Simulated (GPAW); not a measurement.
# Scissors shift and the electronic dielectric constant of zinc-blende CdS: a one-oscillator estimate

Semiconductor bands computed in the local-density approximation (LDA) usually have too small a gap, and this falsifies the refractive index that an optical designer would take from them. The simplest repair, the scissors correction, moves all empty bands up by one energy $\Delta$. We ask how far this lowers the electronic dielectric constant of zinc-blende CdS when only two values of the unshifted dielectric function, both below the absorption edge, are used.

## From the sum over states to one oscillator

Second-order perturbation theory for independent electrons in a static field gives, in Gaussian units and with both spins counted,

$$\varepsilon(0)-1=\frac{16\pi e^2}{N_kV}\sum_{\mathbf{k},v,c}\frac{|\langle c|x|v\rangle|^2}{E_{cv}},\qquad E_{cv}=E_c-E_v .$$

Here $V$ is the cell volume and $N_k$ the number of $\mathbf{k}$ points. Local fields, the microscopic variations of the field within the cell, are neglected.

The scissors operator leaves the orbitals unchanged, and with them the position matrix elements. Only the denominators change, to $E_{cv}+\Delta$. The absorption spectrum $\varepsilon_2$ moves up rigidly with its height kept, and each transition's share of $\varepsilon(0)-1$ is multiplied by $E_{cv}/(E_{cv}+\Delta)$.

In a velocity formulation, the velocity element $i\omega_{cv}x_{cv}$, with $\hbar\omega_{cv}$ the transition energy, must grow with the shift. Holding it at its old value would give the cube of this ratio, and too large a fall.

The main approximation now enters: all transitions are replaced by one at energy $E_0$. Below the edge,

$$\varepsilon(E)-1=(\varepsilon(0)-1)\frac{E_0^2}{E_0^2-E^2}.$$

A second value, at photon energy $E_b$, therefore fixes $E_0$:

$$q=\frac{\varepsilon(0)-1}{\varepsilon(E_b)-1},\qquad E_0=\frac{E_b}{\sqrt{1-q}},\qquad f=\frac{E_0}{E_0+\Delta}.$$

The factor $f$ multiplies $\varepsilon(0)-1$. It tends to 1 for a vanishing shift, as it must.

## The numbers for CdS

| quantity | symbol | value | unit | origin |
| --- | --- | --- | --- | --- |
| origin of the cell | $\text{cell}$ | measured (diffraction) | – | structure |
| k-point mesh of the calculation | $\mathbf{k}$ | 14×14×14 | – | setting of the run |
| Lorentzian broadening of the spectrum | $\eta$ | 0.1 | eV | setting of the run |
| least direct gap on the mesh | $E_g^{dir}$ | 0.8463 | eV | computed [1] |
| scissors shift | $\Delta$ | 1 | eV | chosen condition |
| static ε₁, unshifted, without local fields | $\varepsilon(0)$ | 7.2256 | – | computed [2] |
| photon energy below the edge | $E_b$ | 0.4293 | eV | chosen condition |
| ε₁ there, unshifted | $\varepsilon(E_b)$ | 7.4156 | – | computed [2] |
| static ε₁, unshifted, with local fields (RPA) | $\varepsilon_{LF}(0)$ | 6.567 | – | computed [2] |

[1] Computed: GPAW 26.7.0, DFT, LDA, plane-wave PAW (GPAW data sets), scalar-relativistic, bands on a dense mesh at fixed density.

[2] Computed: GPAW 26.7.0, DFT, LDA, plane-wave PAW (GPAW data sets), scalar-relativistic, linear-response TDDFT, optical limit.

The cell is a measured one; starting structures of one or more of the runs were taken from the Crystallography Open Database. The shift is a chosen value, not a computed self-energy.

The ratio of the susceptibilities is

$$q=\frac{7.2256-1}{7.4156-1}=0.97038 ,$$

and the oscillator energy follows as

$$E_0=\frac{0.4293\ \text{eV}}{\sqrt{1-0.97038}}=2.49\ \text{eV}.$$

The scaling factor is

$$f=\frac{2.49\ \text{eV}}{2.49\ \text{eV}+1.000\ \text{eV}}=0.7135 .$$

Without local fields, the shifted constant is

$$\varepsilon_\Delta(0)=1+(7.2256-1)\times0.7135=5.442 .$$

For the constant with local fields we use the same factor. This is a further assumption, since local fields couple the transitions:

$$\varepsilon_{\Delta,LF}(0)=1+(6.567-1)\times0.7135=4.972 .$$

With $n=\sqrt{\varepsilon}$, the relative fall of the refractive index is

$$-\frac{\delta n}{n}=1-\sqrt{\frac{4.972}{6.567}}=13\,\% .$$

A lower bound without local fields comes from placing all strength at the least direct gap, where the shift acts most strongly:

$$\varepsilon_{\min}=1+\frac{(7.2256-1)\times0.8463\ \text{eV}}{0.8463\ \text{eV}+1.000\ \text{eV}}=1+\frac{5.269}{1.846}=3.854 .$$

## Comparison with the shifted bands

The references are fuller calculations with the same LDA bands and the same shift, not measurements. They test the one-oscillator step, not the scissors correction itself.

| quantity | model | reference value | unit | model less reference |
| --- | --- | --- | --- | --- |
| without local fields, against the sum over states with shifted bands | 5.442 | 5.952 (a) | – | −0.51 (−8.6 %) |
| with local fields, against the RPA calculation with shifted bands | 4.972 | 5.418 (a) | – | −0.45 (−8.2 %) |

(a) Full calculation, as in [2].

The percentages in the table understate the error in the quantity asked for. Without local fields the estimated fall is about 1.8, against about 1.3 in the full sum; with local fields it is about 1.6 against about 1.1. In both cases the estimate exaggerates the fall by about 40 %.

The sign of this miss can be shown. Let $u=1/E_{cv}$, and let angle brackets denote an average weighted by each transition's share of the unshifted $\varepsilon(0)-1$. The exact factor without local fields is $\langle 1/(1+\Delta u)\rangle$. Because this function is convex in $u$,

$$\left\langle\frac{1}{1+\Delta u}\right\rangle\ \ge\ \frac{1}{1+\Delta\langle u\rangle}.$$

The dispersion, however, measures $\langle u^2\rangle$ rather than $\langle u\rangle$. Expanding it for small $E_b$ gives $1/E_0^2=\langle u^2\rangle\ge\langle u\rangle^2$. Hence $E_0$ is too low for use in $f$, and the fall comes out too large. At finite $E_b$ the higher terms of the expansion lower $E_0$ further; here $E_b$ is about half the least gap, so they matter for transitions near the edge.

The size of the miss fits this explanation. The full sum corresponds to a factor of about 0.8, which a single oscillator would give at roughly 4 eV. The spectrum is broad, and its few low-energy transitions govern the dispersion much more than they govern the static constant.

The $\mathbf{k}$ mesh may add to the effect. The conduction band of CdS is light near the zone centre, so transition energies there change appreciably from one mesh point to the next, and a single point can carry too much of the dispersion. This is a conjecture, as the dielectric function is not computed on a second mesh here. The references share the mesh, so the comparison is consistent, but it cannot show how far the values themselves would change on a denser one. Since $E_0$ varies as the inverse square root of the dispersion, halving the dispersion would raise $E_0$ by about 40 %.

Carrying $f$ over to the case with local fields does little harm: that reference also corresponds to a factor of about 0.8. For this shift, then, the full calculation with local fields lowers the constant from 6.567 to 5.418, a fall of about 1.1, and the two-point estimate gives its order but not its accurate size.

## Range of validity

- **Photon energy.** The formula describes the electronic response well below the absorption edge and above the lattice vibrations. At lower frequencies the ions of this polar crystal add their own polarization; near the edge one oscillator no longer suffices.
- **Temperature.** Moderate warming can be absorbed into $\Delta$ as long as it moves the bands almost rigidly. Stronger electron–phonon coupling also broadens and reshapes the spectrum.
- **Size.** The crystal must be large compared with the exciton. In particles of a few nanometres, confinement changes the orbitals and surfaces add local fields.
- **Doping.** The bands must be filled or empty. Free carriers add a Drude term and block transitions at the edge.
- **Coupling.** The self-energy must act as a nearly uniform shift that leaves the orbitals alone. Electron–hole attraction, absent from both estimate and references, would raise the constant again; treating it requires the Bethe–Salpeter equation.

Measured cost of this study's runs, whether or not they are used above (GPAW, LDA, CdS, 2 atoms, cutoff 450 eV), all on 1 thread of Arm Neoverse V1, shared host:

| run | k-mesh | local-field cutoff | runs | wall time |
| --- | --- | --- | --- | --- |
| SCF | 7×7×7 | – | 1 | 8 s |
| states at fixed density | 14×14×14 | – | 1 | 2.4 min |
| dielectric function | 14×14×14 | 60 eV | 2 | 16 s each |

Each time is that of one step. Some steps read the files of earlier runs, which need not all be listed here.
